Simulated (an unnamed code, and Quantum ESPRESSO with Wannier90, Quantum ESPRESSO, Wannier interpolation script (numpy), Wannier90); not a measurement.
# AlRu: Hall conductivities by two programs

The same cell of AlRu goes through two programs. Which numbers are robust?

Method: PBE, plane waves, spinors with spin–orbit coupling; Wannier interpolation on the unnamed code's states, and Quantum ESPRESSO with Wannier90.

This is a report of a sequence of runs, with most program output left out.

## 1. The starting structure

Symmetry: Pm-3m, No. 221, cubic system. Conventional cell: a = 2.992 Å, b = 2.992 Å, c = 2.992 Å, α = 90.00°, β = 90.00°, γ = 90.00°. Nearest to Al lie 8 Ru at 2.59 Å. Ru has 8 Al at 2.59 Å nearest. Farther neighbours are not listed.

The cell is taken from the Crystallography Open Database. 

## 2. SCF on spinors, the unnamed code

Without spin–orbit coupling the spin Hall conductivity of a non-magnetic crystal vanishes, so the run uses two-component states. It also sets the energy scale for the windows of the Wannier step. A path through the zone is solved too, as a test for the model.

Input file input.yaml:

```yaml
crystal:
  lattice:
    - [2.9916, 0.0, 0.0]
    - [0.0, 2.9916, 0.0]
    - [0.0, 0.0, 2.9916]
  atoms:
    - { symbol: Al, position: [0.0, 0.0, 0.0] }
    - { symbol: Ru, position: [0.5, 0.5, 0.5] }
kpoints:
  mp_grid: { grid: [7, 7, 7] }
  band_path:
    path:
      - [0.0, 0.0, 0.0]
      - [0.0, 0.5, 0.0]
      - [0.5, 0.5, 0.0]
      - [0.0, 0.0, 0.0]
      - [0.5, 0.5, 0.5]
      - [0.0, 0.5, 0.0]
    npoints: 15
scf:
  occupations: { method: fermi_dirac, width: 0.05 }
  n_extra_bands: 17
  max_iter: 120
hamiltonian:
  xc: pbe
  pseudopotentials: { kind: nc_fr }
magnetization:
  noncollinear: true
  spin_orbit: true
basis:
  ecutwfc: 910.0
output:
  write_bands: true
  eigenvalues: true
checkpoint:
  write: ck
```

Command:

```sh
> dft run input.yaml --threads 2 --pin off --max-ram 6144MiB --backend cpu --events-out ev --progress --plain --runs-dir out
```

It took 17 s on 2 threads of Arm Neoverse V2, shared host; peak memory 0.43 GiB.

Numbers from this step:

```yaml
fermi_energy: 16.23 eV
```

The run, held to time reversal, converged; its Fermi energy lies at 16.23 eV on this program's zero.

The cutoff lies under the one recommended for these potentials, to save time; total energies need not be converged at it.

## 3. Wannier functions

Hall sums need up to millions of k-points, far too many to solve directly. Wannier functions carry the Hamiltonian from a coarse mesh to any point. States in the frozen window are kept exactly on the mesh, and the wide outer window gives the s and p orbitals states to project on.

Trial orbitals: Al 3s, Al 3p, Ru 5s, Ru 5p and Ru 4d (26 spinor functions). The windows are counted from the Fermi energy of the run before: outer to 44.1 eV above it, frozen to 3.0 eV.

input.yaml, the sections that differ from step 2:

```yaml
kpoints:
  mp_grid: { grid: [7, 7, 7] }
checkpoint:
  read: ck
  post_process_only: true
output:
  wannier:
    kmesh: [5, 5, 5]
    projections:
      - { species: Al, l: s, shell: 3 }
      - { species: Al, l: p, shell: 3 }
      - { species: Ru, l: s, shell: 5 }
      - { species: Ru, l: p, shell: 5 }
      - { species: Ru, l: d, shell: 4 }
    seedname: w
    disentanglement: { window: [6.38, 60.35], frozen_window: [6.38, 19.23] }
# crystal, scf, hamiltonian, magnetization, basis: as in step 2
```

It took 39 s on 2 threads; peak memory 0.94 GiB.

The run warns that some states missed the solver's threshold; the test on the path below shows whether that reached the model.

The run wrote the overlaps, projections and energies for the next step.

## 4. Interpolation on dense meshes

Now the model is summed over the zone. Several meshes show the convergence; the finer ones use the symmetry of the state to skip equivalent points.

A script picks the subspace from the projections, lowers the spread by a short descent, and takes spin and orbital operators from the orthonormalised projections. Pairs of states closer than 0.02 eV are damped in the spin and orbital sums (the key broadening serves the optics alone). Meshes are rounded to multiples of the Wannier mesh, and the results are averaged over the point group, which imposes its zeros and equalities. The tops of the windows are set anew from the energies on the Wannier mesh. The key l_leaves_out drops the listed p shells from the orbital operator. 

Input file berry.in:

```
seed = w
model = projections
fermi_energy = 16.22708
temperature = 300
threads = 2
electrons = 11
meshes = 35 35 35  70 70 70  105 105 105
reduce_mesh = true
outer_window = 6.38 59.63
frozen_window = 6.38 19.23
subspace_iterations = 15
spread_steps = 150
start = atomic
l_leaves_out = 4  # p shells of the metals
broadening = 0.05
bands_file = bands.tsv
path = 0 0 0  0 0.5 0  0.5 0.5 0  0 0 0  0.5 0.5 0.5  0 0.5 0
check_window = 1.5
```

Command:

```sh
> python berry.py berry.in
```

Wall time 76 s (2 threads); peak memory 0.37 GiB.

The model follows the run's bands within 1.5 eV of the Fermi energy to 15 meV r.m.s. and 65 meV at worst, inside the 50 and 400 meV that were set as limits.

On the meshes from coarse to fine the spin Hall component z:xy at 300 K reads 86, 86 and 86 (hbar/e) S/cm. The last step changes it by under 1 %, so at the Fermi energy the sum has settled for this model.

T = 300 K, mesh [105, 105, 105]. Table of spin Hall conductivity, z:xy = x:yz = y:zx by shift of the Fermi energy, zero at the neutral filling:

| shift of the Fermi energy (eV) | spin Hall conductivity, z:xy = x:yz = y:zx ((hbar/e) S/cm) |
| --- | --- |
| -1.50 | -852 |
| -1.40 | -969 |
| -1.35 | -997 |
| -1.25 | -870 |
| -1.20 | -749 |
| -1.10 | -541 |
| -1.00 | -345 |
| -0.95 | -281 |
| -0.85 | -206 |
| -0.75 | -183 |
| -0.70 | -181 |
| -0.60 | -160 |
| -0.55 | -109 |
| -0.45 | 41.7 |
| -0.35 | 107 |
| -0.30 | 113 |
| -0.20 | 111 |
| -0.10 | 99.9 |
| -0.05 | 92.2 |
| 0.00 | 85.7 |
| 0.05 | 83.3 |
| 0.10 | 80.8 |
| 0.20 | 49.4 |
| 0.30 | 23.4 |
| 0.35 | 17.4 |
| 0.45 | 9.4 |
| 0.55 | 3 |
| 0.60 | 0.2 |
| 0.70 | -4.7 |
| 0.75 | -6.2 |
| 0.85 | -9.2 |
| 0.95 | -10.2 |
| 1.00 | -9.8 |
| 1.10 | -8.2 |
| 1.20 | -3.4 |
| 1.25 | -0.4 |
| 1.35 | 11.5 |
| 1.40 | 19.4 |
| 1.50 | 49.2 |

## 5. Self-consistent run, Quantum ESPRESSO

The second program starts from the same cell.

Input file scf.in:

```
&control
  calculation = 'scf', prefix = 'w', outdir = './tmp', pseudo_dir = './pseudo'
/
&system
  ibrav = 0, nat = 2, ntyp = 2
  ecutwfc = 71
  occupations = 'smearing', smearing = 'fd', degauss = 0.003675
  nbnd = 37
  noncolin = .true., lspinorb = .true.
/
&electrons
  conv_thr = 1e-09, mixing_beta = 0.4, mixing_mode = 'plain', electron_maxstep = 100
/
CELL_PARAMETERS angstrom
 2.99160000 0.00000000 0.00000000
 0.00000000 2.99160000 0.00000000
 0.00000000 0.00000000 2.99160000
ATOMIC_SPECIES
 Al 1.0 Al.upf
 Ru 1.0 Ru.upf
ATOMIC_POSITIONS crystal
 Al 0.00000000 0.00000000 0.00000000
 Ru 0.50000000 0.50000000 0.50000000
K_POINTS automatic
 7 7 7 0 0 0
```

Command:

```sh
> OMP_NUM_THREADS=1 mpirun -n 2 pw.x -nk 2 -in scf.in > scf.out
```

This step gave:

```yaml
fermi_energy: 16.23 eV
```

The run, held to time reversal, converged; its Fermi energy lies at 16.23 eV on this program's zero.

## 6. Non-self-consistent run

This interface needs every point of a uniform mesh, without symmetry, and many empty states for the outer window.

Input file nscf.in:

```
&control
  calculation = 'nscf', prefix = 'w', outdir = './tmp', pseudo_dir = './pseudo', verbosity = 'low'
/
&system
  ibrav = 0, nat = 2, ntyp = 2
  ecutwfc = 71
  occupations = 'smearing', smearing = 'fd', degauss = 0.003675
  nbnd = 62
  noncolin = .true., lspinorb = .true.
  nosym = .true., noinv = .true.
/
&electrons
  conv_thr = 1e-09, mixing_beta = 0.4, mixing_mode = 'plain', electron_maxstep = 100, diago_full_acc = .true.
/
CELL_PARAMETERS angstrom
 2.99160000 0.00000000 0.00000000
 0.00000000 2.99160000 0.00000000
 0.00000000 0.00000000 2.99160000
ATOMIC_SPECIES
 Al 1.0 Al.upf
 Ru 1.0 Ru.upf
ATOMIC_POSITIONS crystal
 Al 0.00000000 0.00000000 0.00000000
 Ru 0.50000000 0.50000000 0.50000000
K_POINTS crystal
125
 0.0000000000 0.0000000000 0.0000000000 0.00800000
 0.0000000000 0.0000000000 0.2000000000 0.00800000
 0.0000000000 0.0000000000 0.4000000000 0.00800000
 ... (the rest of the uniform mesh)
```

Command:

```sh
> OMP_NUM_THREADS=1 mpirun -n 2 pw.x -nk 2 -in nscf.in > nscf.out
```

## 7. Overlaps, projections and spin matrices

Overlaps between neighbouring points give spreads and the position operator; the spin matrices serve the spin current.

Input file pw2wan.in:

```
&inputpp
  outdir = './tmp', prefix = 'w', seedname = 'w'
  write_mmn = .true., write_amn = .true., write_spn = .true., spn_formatted = .true.
/
```

Command:

```sh
> OMP_NUM_THREADS=1 mpirun -n 2 pw2wannier90.x -in pw2wan.in > pw2wannier90.out
```

## 8. Wannier90

Wannier90 first disentangles the subspace, then fixes the gauge.

Input file w.win:

```
num_wann = 26
num_bands = 54
exclude_bands = 1-8
dis_win_max = 52.15
dis_froz_max = 19.23
dis_num_iter = 200
dis_conv_tol = 1e-7
dis_mix_ratio = 0.8
num_iter = 200
conv_tol = 1e-6
conv_window = 4
num_print_cycles = 50
guiding_centres = true
spinors = true
spn_formatted = true
write_u_matrices = true
begin projections
f=0.000000,0.000000,0.000000:s;p
f=0.500000,0.500000,0.500000:s;p;d
end projections
begin unit_cell_cart
ang
 2.99160000 0.00000000 0.00000000
 0.00000000 2.99160000 0.00000000
 0.00000000 0.00000000 2.99160000
end unit_cell_cart
begin atoms_frac
Al 0.00000000 0.00000000 0.00000000
Ru 0.50000000 0.50000000 0.50000000
end atoms_frac
mp_grid = 5 5 5
begin kpoints
 0.0000000000 0.0000000000 0.0000000000
 0.0000000000 0.0000000000 0.2000000000
 0.0000000000 0.0000000000 0.4000000000
 ... (the rest of the uniform mesh)
end kpoints
```

Command:

```sh
> OMP_NUM_THREADS=1 mpirun -n 2 wannier90.x w > wannier90.out
```

This step gave:

```
gauge-invariant spread : 23.06 Å²
diagonal spread        : 0.01225 Å²
off-diagonal spread    : 6.776 Å²
total spread           : 29.84 Å²
```

Interpolated by postw90 (geninterp) along a path through the zone, the model misses the run's bands near the Fermi energy by 9.3 meV r.m.s. (44 meV at most).

## 9. Berry-phase sums

The same sums are made on Wannier90's model.

A script takes Wannier90's subspace and gauge as they are, with no iterations of its own, and reads the exact spin matrices. Pairs of states closer than 0.02 eV are damped in the spin and orbital sums (the key broadening serves the optics alone). Meshes are rounded to multiples of the Wannier mesh, and the results are averaged over the point group, which imposes its zeros and equalities. The key l_leaves_out drops the listed p shells from the orbital operator. 

Input file berry.in:

```
seed = w
model = wannier90
reduce_mesh = true
fermi_energy = 16.22778
temperature = 300
threads = 2
electrons = 11
meshes = 35 35 35  70 70 70  105 105 105
outer_window = 6.33 52.15
frozen_window = 6.33 19.23
l_leaves_out = 4  # p shells of the metals
broadening = 0.05
```

Command:

```sh
> python berry.py berry.in
```

The job ended after 72 s (2 threads; peak memory 0.4 GiB; 2.3 min of CPU time).

The model follows the run's bands within 1.5 eV of the Fermi energy to 9.3 meV r.m.s. and 44 meV at worst, inside the 50 and 400 meV that were set as limits.

On the meshes from coarse to fine the spin Hall component z:xy at 300 K reads 109, 113 and 113 (hbar/e) S/cm. The last step changes it by under 1 %, so at the Fermi energy the sum has settled for this model.

## 10. Side by side

Potentials: norm-conserving in the unnamed code, norm-conserving in Quantum ESPRESSO (the same PseudoDojo files). Cutoffs 910 and 966 eV, self-consistent meshes 7×7×7 and 7×7×7, smearing 0.05 and 0.05 eV.

```
                                              quantity  unnamed  Quantum ESPRESSO
                spin Hall conductivity ((hbar/e) S/cm)       86               113
miss along the path near the Fermi energy, r.m.s. (eV)  0.01462            0.0093
```

The runs together, line z:xy. The spin Hall conductivity, z:xy by shift of the Fermi energy, zero at the neutral filling; values in (hbar/e) S/cm:

```
shift of the Fermi energy (eV)  unnamed  Quantum ESPRESSO
                         -1.50    -852              -872
                         -1.40    -969             -1005
                         -1.30    -979             -1055
                         -1.20    -749              -862
                         -1.10    -541              -611
                         -1.00    -345              -370
                         -0.90    -237              -228
                         -0.80    -190              -172
                         -0.65    -178              -160
                         -0.55    -109             -53.9
                         -0.45    41.7              98.7
                         -0.35     107               144
                         -0.25     114               150
                         -0.15     106               140
                         -0.05    92.2               122
                          0.00    85.7               113
                          0.05    83.3               107
                          0.15    68.1              87.8
                          0.25    33.3                49
                          0.35    17.4              28.5
                          0.45     9.4              17.5
                          0.55       3                 9
                          0.65    -2.3               1.7
                          0.80      -8              -5.4
                          0.90    -9.7                -8
                          1.00    -9.8              -9.2
                          1.10    -8.2              -8.2
                          1.20    -3.4              -3.9
                          1.30     4.7               5.5
                          1.40    19.4              21.7
                          1.50    49.2              54.5
```

## 11. By hand

The volume an atom is 13.39 Å³, and its cube root, d = 2.37 Å, serves as a length scale. One conductance quantum over that length gives (e²/h)/d = 3.874×10⁻⁵ S / 2.37×10⁻⁸ cm = 1635 S/cm. The computed 113 (ħ/e) × S/cm is 0.07 of that. For a sample with a resistivity of 50 μΩ cm (σ = 2×10⁴ S/cm, a value assumed for the example) the spin Hall angle, θ = (2e/ħ) σ_s/σ, would be 2 × 113/20000 = 1.1 %; authors who leave out the factor 2 quote half of that.

## 12. Results

| Item | Value |
| --- | --- |
| spin Hall conductivity, the unnamed code | 86 (hbar/e) S/cm |
| spin Hall conductivity, Quantum ESPRESSO | 113 (hbar/e) S/cm |

The spin Hall conductivities, 86 and 113, differ by 24 % of the larger, more than the last mesh step of either sum. The cause can lie in the models or in the self-consistent states themselves; these runs don't tell which. Over the scan the two curves (z:xy) lie furthest apart at a shift of -1.25 eV (-870 against -985), which is 11 % of the larger curve's peak. Both models are summed by one script on like meshes, so this tests the states and the Wannier functions, not the sum. The spin operators differ too: projected for the unnamed code, exact for Quantum ESPRESSO. postw90, at 0 K, on coarse meshes and at the typed Fermi energy, gives a spin Hall component z:xy of 134 on 20×20×20; sums at 0 K on such meshes scatter, so these are rough checks. Only the intrinsic part is computed; wherever there are carriers, scattering adds side-jump and skew parts of either sign.

[Logs and program files are shortened in this print: banners, set-up blocks, solver, clock and traceback lines can be left out without a mark of their own.]

[Logs are printed without paths, hosts, clocks, repeated set-up lines and the standing remarks that a program may print on its own settings, such as how far it seeks lower states.]

[Hosts, paths, dates, database ids (printed as entryN), source tags and the programs' standing remarks are cut or masked in the printed files.]

[Where a cell is said to come from a database of computed structures, the database is the Materials Project.]

[Lattice constants of own cells that a recipe calls measured were typed without a cited source.]

[This study's Quantum ESPRESSO runs used version 7.5.]
